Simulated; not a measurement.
# The vacancy V_N in GaN (P6_3mc) at charge −1, part 2 of 2

How does the lattice of GaN (P6_3mc) respond to V_N at charge −1, and which states lie at the filling edge? The model is a cell of 72 host atoms with 1 N taken out.

Plane-wave PAW DFT, r2SCAN; relaxation and single points of a defect supercell at fixed charge in a uniform background.

So far: Set-up; Relaxing the atoms, r2SCAN.

**2. Relaxing the atoms, r2SCAN (continued)**

Level of this step: plane-wave PAW DFT, r2SCAN; relaxation of all atoms of a defect supercell at fixed charge in a uniform background; PAW set soft_1.

The steps of the relaxation:

```
step  energy less that of the first step (eV)  largest force component (eV/Å)
   1                                   0.0000                          1.8140
   2                                  -1.9943                          1.1482
   3                                  -2.6333                          0.6128
   4                                  -2.8132                          0.1442
   5                                  -2.8242                          0.0862
   6                                  -2.8257                          0.0172
   7                                  -2.8257                          0.0172
```

The atoms that moved most (Å, from the sites as typed, ahead of the random displacement, the mean shift of all atoms taken out):

```
atom      dx      dy      dz  length
Ga26  -0.019   0.116  -0.271   0.295
Ga34   0.265   0.100   0.057   0.289
Ga57  -0.253   0.110   0.074   0.285
Ga33  -0.024  -0.235   0.134   0.271
 N28   0.001  -0.162  -0.113   0.197
 N32   0.001   0.059  -0.132   0.144
 N11   0.104   0.062   0.041   0.128
 N58  -0.101   0.063   0.041   0.125
```

The largest force component ends at 0.0172 eV/Å, within the tolerance of 0.02 eV/Å. The energy fell by 2.83 eV, counted from the randomly displaced start.

Neighbours of the ideal centre at the end:

```
atom  distance (Å)
Ga26         1.758
Ga34         1.810
Ga33         1.835
Ga57         1.837
 N32         3.034
 N11         3.076
 N59         3.081
 N58         3.088
 N35         3.102
```

**3. Single point on the relaxed structure**

Defect states can disperse in a cell of this size, so the energy is taken again at a 2×2×2 shifted mesh, on the relaxed structure. This run also reports how far each state near the gap is spread.

The sampling is now a 2×2×2 shifted mesh.

qm1.point/input.yaml reads:

```yaml
crystal:
  checkpoint: "../qm1.relax.run"
  host: checkpoint
total_charge: -1
basis:
  ecutwfc: 500
  xc_grid: 2
hamiltonian:
  xc: r2scan
  pseudopotentials: { kind: paw, paw: { folder: soft_1 } }
kpoints:
  mp_grid: { grid: [2, 2, 2], shift: [0.5, 0.5, 0.5] }
scf:
  occupations: { method: fermi_dirac, width: 0.01 }
  max_iter: 100
output:
  forces: true
  eigenvalues: true
  charged_corrections:
    epsilon: [5.83, 5.83, 6.02]
    static_epsilon: [10.1, 10.1, 11.19]
    defect_position: [0.555556, 0.444444, 0.437947]
  eigenstates: { localisation: true }
  populations: true
  band_densities: [{ bands: [v1, v1] }, { bands: [c1, c1] }]
  write_density: true
  write_potential: true
  volumetric_format: npy
checkpoint:
  read: "../qm1.relax.run"
  write: "../qm1.point.run"
  compress: false
  write_wavefunctions: false
  write_every: 100000
```

On the command line:

```
dft run input.yaml --threads 8 --pin off --max-ram 15073MiB --backend cpu --events-out ev --progress --plain --runs-dir out
```

Numbers of over 12 decimals in the logs are rounded to 6 here.

Log:

```text
[...]
crystal.checkpoint: the structure is that of <dir>, a `relax` run, at its step 7: its result, under r2scan at a charge of -1 e; 71 atoms read, 0 with a starting moment; crystal.structure_sha256 for this input is
[...]
Crystal: 71 atoms, lattice volume = 818.845 Å³
Basis set: ecut = 500 eV, 20899 PW (Γ), exchange–correlation on 144×144×160 points (8 copies of the dense FFT grid, shifted against one another)
Bands: 393, of which v1, the nominal top of the filled ones, is band 322 counted from 1 (321 counted from 0)
Symmetry: 1 space group operations
[...]
k-points: 4 of 8 (time reversal used)
[...]
SCF iter   8: F=-149949.107915 eV  HF=-149949.107915 eV  |F-HF|=5.53e-10  |Δ(HF+E_count)|=   7.19e-8  Δρ=1.57e-6  dr2=1.74e-8  dr2_τ=1.23e-9  ethr=1.55e-11  ⟨swp⟩=7.8  Hψ=8273  notcnv=0
SCF 1 converged in 8 iterations: F = -149949.107915 eV  dr2 = 1.74e-8
[...]
SCF converged after 8 iterations
Free energy (F): -149949.107915 eV
[...]
Internal energy: -149949.107915 eV  (E = F + TS)
E sigma→0 (E₀):  -149949.107915 eV
Fermi energy:    11.980755 eV
[...]
--- Forces (eV/Å), atoms counted from 1 ---
  atom   1  Ga     0.01259101     0.00226717    -0.12865085
  atom   2  Ga    -0.04404181     0.05515727     0.04933100
  [... 8 atoms left out ...]
  atom  11  N     -0.01674879    -0.05060708    -0.03091728
  [... 14 atoms left out ...]
  atom  26  Ga     0.10626969     0.00324902     0.02573574
  atom  27  N      0.01416265    -0.03886258    -0.00550640
  [... 4 atoms left out ...]
  atom  32  N      0.00089835    -0.01366941    -0.01864615
  atom  33  Ga     0.14054525     0.01095678    -0.05602736
  atom  34  Ga    -0.04842586    -0.02862289     0.14403135
  atom  35  N     -0.02210309     0.00617472     0.00577382
  [... 21 atoms left out ...]
  atom  57  Ga     0.04944810    -0.06856431     0.05941980
  atom  58  N     -0.01272514     0.00775490     0.02491592
  atom  59  N      0.02101644     0.06864697    -0.04724901
  [... 12 atoms left out ...]
  max |Σ_I F_I| component: 8.92e-4 eV/Å
[...]
F Makov-Payne    = n/a  (the rows are of the electrons' constant alone; dft place-levels tells what screens the charge)
[...]
--- Band table (eV) ---
[...]
[... further k-points left out ...]
--- Löwdin populations: 71 sites ---
  site symbol       q [e]
     0     Ga     12.1594
     1     Ga     12.1684
  [... 8 atoms left out ...]
    10      N      5.8000
  [... 14 atoms left out ...]
    25     Ga     12.4582
    26      N      5.8198
  [... 4 atoms left out ...]
    31      N      5.8003
    32     Ga     12.4756
    33     Ga     12.4643
    34      N      5.8052
  [... 21 atoms left out ...]
    56     Ga     12.4694
    57      N      5.7999
    58      N      5.8035
  [... 12 atoms left out ...]
  spilling = 0.001756 (of n_electrons = 644.000000)
--- Band densities, each state counted as filled ---
  window                                       electrons  max residual (eV)  cut levels
  bands: [v1, v1]                               2.000000             1.1e-9           0
  bands: [c1, c1]                               2.000000             1.8e-4           0
```

Run time: 84 s. Hardware: 8 threads of Arm Neoverse V2, shared host; peak memory 7.2 GiB.

Reading the cycles: dr2 is the Hartree energy of the density residual (eV), the measure of convergence; HF is the Harris–Foulkes estimate of the energy, which meets the free energy F at convergence.

Under r2SCAN at a 2×2×2 shifted mesh the largest force component on this structure is 0.14 eV/Å, so it isn't at rest in these settings.

From eigenstates.tsv, first k-point; energies on the run's zero. The participation number counts the atoms that a state is spread over, of 71; bands count from 0.

```
spin  band  energy (eV)  occupation  participation  largest share on  share
both   316        8.744        2.00           39.6               N38   0.06
both   317        8.802        2.00           42.5               N43   0.04
both   318        8.915        2.00           37.4              Ga34   0.06
both   319        8.982        2.00           48.1               N28   0.03
both   320        9.039        2.00           45.9                N3   0.04
both   321       11.226        2.00           11.9              Ga57   0.15
both   322       12.803        0.00           15.5              Ga34   0.15
both   323       12.957        0.00           15.4              Ga26   0.16
both   324       13.446        0.00           66.6              Ga57   0.03
both   325       14.133        0.00           62.0              Ga14   0.03
both   326       14.242        0.00           60.7              Ga34   0.04
```

Under r2SCAN at the first k-point of a 2×2×2 shifted mesh, the highest filled state is spread over 12 of 71 atoms, and the lowest empty one, 1.58 eV above it, is spread over 15 of 71 atoms.

Valence electrons by atom (Löwdin), nearest atoms first, with the excess over far atoms of the same element, which can also hold differences between inequivalent host sites (the log counts sites from 0):

```
atom  distance from the centre (Å)  electrons  excess
Ga26                          1.76     12.458   0.296
Ga34                          1.81     12.464   0.302
Ga33                          1.83     12.476   0.314
Ga57                          1.84     12.469   0.307
 N32                          3.03      5.800  -0.025
 N11                          3.08      5.800  -0.025
 N59                          3.08      5.803  -0.022
 N58                          3.09      5.800  -0.026
```

Smooth density of the highest filled band in the ac plane at fractional y = 0.444, through the centre, with atoms of Ga and N within 0.45 Å of it.

Ten even steps from '0' (0.000 Å⁻³) to '9' (0.059 Å⁻³), each cell a mean:
```
000000000000000000000000000
000000110000000000000001100
000000100000000000000000000
000000000000000000000000000
000000000000000000000000000
000000000000000000000000000
000000000000000000000000000
000000000000000000000000000
000000000000000000000000000
000000000000012221000000000
000000000001233443210000000
000000000001233333310000000
000000000000111111100000000
000000000000000000000000000
000000000000134431000000000
000000000001379984100000000
000000000001366674100000000
000000000000120021000000000
000000000000001200000000000
000000000000000000000000000
000000000000000000000000000
000000000000000000000000000
000000000000000000000000000
000000000000000000000000000
```
Columns run along a (9.5 Å), rows up along c (10.4 Å). Atoms in or near the plane, at fractional coordinates: Ga at (0.23, 0.25), N at (0.24, 0.44), Ga at (0.22, 0.75), N at (0.22, 0.94), Ga at (0.54, 0.26), Ga at (0.56, 0.75), N at (0.55, 0.94), Ga at (0.89, 0.25), N at (0.88, 0.44), Ga at (0.89, 0.75), N at (0.89, 0.94).

Smooth density of the lowest empty band in the ac plane at fractional y = 0.444, through the centre, with atoms of Ga and N within 0.45 Å of it.

Values in units of 1e-2 Å⁻³, 13 rows by 16 columns, each cell a mean:
```
 0.1  0.1  0.3  1.5  0.7  0.0  0.1  0.1  1.0  1.1  0.1  0.1  0.1  0.7  1.8  0.4
 0.1  0.1  0.1  0.5  0.3  0.0  0.1  0.1  0.3  0.3  0.1  0.0  0.0  0.1  0.4  0.2
 0.1  0.1  0.2  0.0  0.1  0.1  0.1  0.1  0.1  0.0  0.1  0.1  0.1  0.1  0.0  0.2
 0.0  0.0  0.1  0.0  0.0  0.0  0.1  0.1  0.0  0.0  0.1  0.0  0.0  0.0 -0.1  0.1
 0.0  0.0  0.0  0.1  0.1  0.1  0.1  0.3  0.3  0.2  0.1  0.1  0.0  0.0  0.1  0.1
 0.7  0.7  0.2  0.1  0.1  0.5  2.2  3.1  1.6  0.6  1.1  1.2  0.4  0.1  0.0  0.2
 1.4  1.5  0.6  2.2  3.4  0.7  4.2  5.6  2.2  0.8  2.9  3.0  0.7  2.2  2.3  0.8
 1.1  1.2  0.9  3.0  4.3  0.5  2.1  2.6  0.9  1.2  3.2  2.6  0.5  3.7  3.5  1.0
 0.6  0.7  0.5  0.2  0.2  0.2  0.6  1.0  1.4  2.6  3.0  1.5  0.4  0.2  0.2  0.3
 0.1  0.1  0.2 -0.2  0.1  0.1  0.1  0.3  0.3  0.6  0.9  0.2  0.1  0.1 -0.2  0.2
 0.1  0.1  0.1  0.2  0.1  0.1  0.1  0.0  0.1  0.2  0.1  0.3  0.1  0.1  0.2  0.1
 0.1  0.1  0.1  0.1  0.1  0.1  0.1  0.1  0.1  0.1  0.1  0.1  0.1  0.1  0.1  0.1
 0.1  0.2  0.1  0.2  0.1  0.1  0.2  0.1  0.1  0.1  0.1  0.3  0.2  0.1  0.2  0.1
```
Columns run along a (9.5 Å), rows up along c (10.4 Å). Atoms in or near the plane, at fractional coordinates: Ga at (0.23, 0.25), N at (0.24, 0.44), Ga at (0.22, 0.75), N at (0.22, 0.94), Ga at (0.54, 0.26), Ga at (0.56, 0.75), N at (0.55, 0.94), Ga at (0.89, 0.25), N at (0.88, 0.44), Ga at (0.89, 0.75), N at (0.89, 0.94).

Electrostatic potential energy in the ac plane at fractional y = 0.444, through the centre, with atoms of Ga and N within 0.45 Å of it. With pseudopotentials it is smooth inside the atoms' cores, unlike the true potential.

Ten even steps from '0' (-28 eV) to '9' (41 eV), each cell a mean:
```
444530014444430014444530014
555530004555530004555530014
555552235555542135555552235
555554445555554445555554445
555546754555546754555546754
555459984555459984555459984
555458974555458974555458974
555544444555544444555544444
555555555555555555555555555
555555555555555555555555555
544555665555555555555556555
444455445544455555445554455
444541004554555655555520025
555540003555556655555520025
555553235555555555555542245
555554445555544445555554445
555546754555447754555447754
555459984555459974555469984
555448974555447754555458964
555544444555544445555544445
555555555555555555555555555
555555555555555555555555555
544555555544555555544555555
444454455444454455444454455
```
Columns run along a (9.5 Å; values clipped at the 3rd and 97th percentile), rows up along c (10.4 Å). Atoms in or near the plane, at fractional coordinates: Ga at (0.23, 0.25), N at (0.24, 0.44), Ga at (0.22, 0.75), N at (0.22, 0.94), Ga at (0.54, 0.26), Ga at (0.56, 0.75), N at (0.55, 0.94), Ga at (0.89, 0.25), N at (0.88, 0.44), Ga at (0.89, 0.75), N at (0.89, 0.94).

From the caveats of place-levels on the r2SCAN run of this state at a 2×2×2 shifted mesh, each cut to its opening words:

- charge −1: it parts from the run at its places by a charge that spreads by about 1.7 Å along one vector (1.4 Å or more is wide), by its potential at epsilon [5.83, 5.83, [...]
- charge −1: its displacements don't fall off away from the defect: farther atoms stand 0.031 Å off the host's places

**4. Results**

```
charge                                                                 : −1
total moment                                                           : none, the run has no spin polarisation
energy gained in the first finished relaxation of this state as set up : 2.83 eV, from the randomly displaced start
largest displacement from the ideal sites                              : 0.30 Å
atoms nearest to the centre                                            : Ga 1.76, Ga 1.81, Ga 1.83, Ga 1.84, N 3.03, N 3.08, N 3.08, N 3.09, N 3.10 Å
highest filled state at the first k-point                              : spread over 12 of 71 atoms
lowest empty state at the first k-point                                : 1.58 eV above it, spread over 15 of 71 atoms
```

In words: At charge −1 the cell relaxes by 2.83 eV from its start (a figure that depends in part on that start) in its first finished relaxation; after the last one (r2SCAN) atoms stand up to 0.30 Å from the ideal sites; at the first k-point the highest filled state is spread over 12 of 71 atoms and the lowest empty one lies 1.58 eV above it. place-levels (r2SCAN) holds charge −1 at 0 μB, and puts (0/−1) at 2.67 eV above the valence top, with a gap of 2.35 eV. The energy fell by 2.826 eV from the randomly displaced start; against the sites as typed, Ga26 ends farthest off, by 0.30 Å, once the mean shift is taken out. Against a neutral run at the same places, place-levels reads the difference in charge as wide (1.65 Å where it is widest against the cell, wide from 1.43 Å); the carrier so read can be that of either run. Limits: r2SCAN makes the gap too small and tends to spread out bound carriers; force components of up to 0.14 eV/Å remain in a run at the final settings.

[Logs are printed without paths, hosts, clocks, repeated set-up lines and the standing remarks that a program may print on its own settings, such as how far it seeks lower states.]

[Hosts, paths, dates, database ids (printed as entryN), source tags and the programs' standing remarks are cut or masked in the printed files.]

[A defect's name tells the site on which it was built; relaxed atoms can leave that site.]

[For some hosts the program warned that the k-mesh of the response run may be too coarse for force constants and the static dielectric constant; such warnings are not shown here.]
